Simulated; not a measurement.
## LiBH4 (P6_3mc): a many-body input that goes wrong, and its mend

A first try at the G0W0 gap of LiBH4 (P6_3mc), what the program said, and an input that works.

Calculated with an electronic-structure code; G0W0 on PBE, plane waves, PAW.

### Step 1. The starting structure

Symmetry: P6_3mc, No. 186, hexagonal system. The conventional cell has a = 4.203 Å, b = 4.203 Å, c = 7.420 Å, α = 90.00°, β = 90.00°, γ = 120.00°. Nearest to Li lie 7 H at 1.91 to 2.11 Å and 3 B at 2.50 Å. B has 4 H at 1.22 Å and 3 Li at 2.50 Å nearest. Nearest to H lie 1 B at 1.22 Å and 1 Li at 1.91 Å. Nearest to H lie 1 B at 1.22 Å. Farther neighbours are not listed.

The cell and positions are those that the Materials Project relaxed with its own functionals (PBE, PBE+U or r2SCAN), kept fixed. The default PAW set here is soft_2. Its files were made with PBE.

### Step 2. First try

Contents of input.yaml:

```yaml
crystal:
  lattice:
    - [4.2027826574, 0.0, 0.0]
    - [-2.1013913287, 3.6397165479, 0.0]
    - [0.0, 0.0, 7.42011763]
  atoms:
    - { symbol: Li, position: [0.33333333, 0.66666667, 0.11395377] }
    - { symbol: Li, position: [0.66666667, 0.33333333, 0.61395377] }
    - { symbol: B, position: [0.33333333, 0.66666667, 0.53559728] }
    - { symbol: B, position: [0.66666667, 0.33333333, 0.03559728] }
    - { symbol: H, position: [0.33333333, 0.66666667, 0.3712784] }
    - { symbol: H, position: [0.66666667, 0.33333333, 0.8712784] }
    - { symbol: H, position: [0.17516141, 0.35032282, 0.59138218] }
    - { symbol: H, position: [0.64967718, 0.82483859, 0.59138218] }
    - { symbol: H, position: [0.17516141, 0.82483859, 0.59138218] }
    - { symbol: H, position: [0.82483859, 0.64967718, 0.09138218] }
    - { symbol: H, position: [0.35032282, 0.17516141, 0.09138218] }
    - { symbol: H, position: [0.82483859, 0.17516141, 0.09138218] }
kpoints:
  mp_grid: { grid: [6, 6, 2] }
hamiltonian:
  xc: pbe
scf:
  occupations: { method: fixed }
gw:
  n_empty_bands: 119
  ecut_chi: 60
  qp_bands: [v4, c4]
  qp_kpoints: band_edges
  screening: { model: hybertsen_louie }
```

On the command line:

```bash
dft run input.yaml --threads 3 --pin off --max-ram 64512MiB --backend cuda --events-out ev --progress --plain --runs-dir out --devices 1 --max-vram 24GiB  # rebuilt from the run's record
```

Numbers of over 12 decimals in the logs are rounded to 6 here.

The log of the run:

```text
Error: YAML parse error: error: line 30 column 23: unknown variant `hybertsen_louie`, expected one of godby_needs, contour_deformation
  --> <input>:30:23
   |
28 |   qp_bands: [v4, c4]
29 |   qp_kpoints: band_edges
30 |   screening: { model: hybertsen_louie }
   |                       ^ unknown variant `hybertsen_louie`, expected one of godby_needs, contour_deformation
```

Elapsed: 0.02 s, on 3 threads of AMD EPYC 7R13 (Zen 3), shared host; peak memory 0.06 GiB.

**Diagnosis.**

The program refused the input before any cycle.

The program's message: “Error: YAML parse error: error: line 30 column 23: unknown variant `hybertsen_louie`, expected one of godby_needs, contour_deformation”

The fault: unknown screening model. The program knows two models, a plasmon pole and contour deformation.

### Step 3. A better input

G0W0 replaces the xc potential by the self-energy, built once from these orbitals. Only a window of levels is corrected, while the sums run over the empty bands that the input names.

Changes to input.yaml since step 2:

```diff
@@ -25,6 +25,6 @@
 gw:
-  n_empty_bands: 119
-  ecut_chi: 60
+  n_empty_bands: 167
+  ecut_chi: 75.0
   qp_bands: [v4, c4]
   qp_kpoints: band_edges
-  screening: { model: hybertsen_louie }
+  screening: { model: contour_deformation }
```

The log of the run:

```text
GPUs: using 1 of 1 available (devices: 1).
[...]
device memory: the entry about to start is reckoned to put 0.8 GiB on a device that reports 67.6 GiB free (of which the cap on the GPU budget leaves the run 24.0 GiB)
GPU FFT provider: cuFFT
GPU libraries: cuBLAS 13.8.2, cuFFT 12.4.0, cuSOLVER 12.3.4
Crystal: 12 atoms, lattice volume = 113.505 Å³
Basis set: ecut = 420 eV, 2191 PW (Γ)
Bands: 22, of which v1, the nominal top of the filled ones, is band 10 counted from 1 (9 counted from 0)
Symmetry: 12 space group operations
[...]
k-points: 14 of 72
[...]
GPU buffer pool allocated for 45000 grid points (all kernels)
GPU transforms: local potential and band sums: pruned to the plane-wave sphere, on 30×30×50
[...]
SCF iter   1: F=—  HF=-851.887235 eV  |F-HF|=—  |Δ(HF+E_count)|=         —  Δρ=1.71e-3  dr2=3.27e-3  ethr=1.77e-3  ⟨swp⟩=4.8  Hψ=1359  notcnv=0  defer=129
[...]
0     7     -2.9469   -17.1159     2.3618   -12.9830  0.8079    -4.7510    -4.7180  root
     0     8     -2.9469   -17.1159     2.3618   -12.9830  0.8079    -4.7510    -4.7180  root
     0     9     -2.9248   -17.1559     2.3719   -13.0123  0.8079    -4.7294    -4.6964  root
     0    10     -2.9248   -17.1559     2.3719   -13.0123  0.8079    -4.7294    -4.6964  root
     0    11      4.0042    -4.3275    -3.1668    -8.5594  0.8467     5.0786     5.0693  root
     0    12      4.7129    -3.7466    -3.0364    -7.7217  0.8523     5.6587     5.6515  root
     0    13      5.3719    -3.7385    -3.3167    -8.3133  0.8469     6.6437     6.6300  root
     0    14      5.4454    -3.7017    -3.2755    -8.3007  0.8480     6.7841     6.7689  root
[...]
13    11      4.8545    -2.8191    -3.0615    -6.8184  0.8544     5.7998     5.7923  root
    13    12      4.8545    -2.8191    -3.0615    -6.8184  0.8544     5.7998     5.7923  root
    13    13      5.6554    -3.2069    -3.2270    -7.4501  0.8472     6.6810     6.6716  root
    13    14      5.6554    -3.2069    -3.2270    -7.4501  0.8472     6.6810     6.6716  root
[key lines of the parts left out:]
SCF converged after 6 iterations
Free energy (F): -851.888757 eV
Fermi energy:    -2.924752 eV
```

Run time: 7.7 s. Hardware: 1 × NVIDIA H100 80GB HBM3 (shared by 3 runs) with 3 threads; peak memory 1.2 GiB.

Numbers from this step:

```
bands summed                                 : 177
RPA ε∞ on this mesh (eigenvalues)            : 2.148, 2.277, 2.277
plane waves in the screening matrix          : 149
q-points in the mesh                         : 72
G0W0 gap on the mesh                         : 9.501 eV
k of the valence top                         : 0, 0, 0
k of the conduction bottom                   : 0, -0.5, 0
starting gap on the mesh                     : 6.831 eV
Z at the valence top                         : 0.8079
Z at the conduction bottom                   : 0.8560
least direct G0W0 gap on the computed points : 9.766 eV
```

The gap on the mesh goes from 6.83 eV to 9.50 eV, a correction of +2.67 eV. Between the two edge states, bare exchange in place of the xc potential would open the gap by 7.98 eV, and correlation takes back 5.31 eV.

### Step 4. Results

| Property | Result |
| --- | --- |
| first try | refused after 0.02 s |
| better run | G0W0 gap on the mesh 9.50 eV (6×6×2 mesh, 167 empty bands, screening to 75 eV) |

What this shows: The second run differs in: empty bands, screening cutoff (eV) and frequency model. Bands and cutoff are finite, so the gap is not at the basis limit. The miss can reach some tenths of an eV and take either sign; the mesh is an error of its own. The 6×6×2 mesh is coarse for this cell (its supercell is 15 Å along the shortest edge). The RPA ε∞ on it, from the PBE start, is 2.15 and 2.28; such meshes misread the long-range screening, most where the gap is narrow.

[Paths, hosts, dates, memory and timing lines, banners, echoed tables and standing remarks are left out of the program output.]

[Logs are printed without paths, hosts, clocks, repeated set-up lines and the standing remarks that a program may print on its own settings, such as how far it seeks lower states.]

[Runs of the session that timed out or met a known fault of the program may be left out.]

[Cells called generated may have been cut or substituted from an entry of the Crystallography Open Database or the Materials Project.]

[Hosts, paths, dates, database ids (printed as entryN), source tags and the programs' standing remarks are cut or masked in the printed files.]
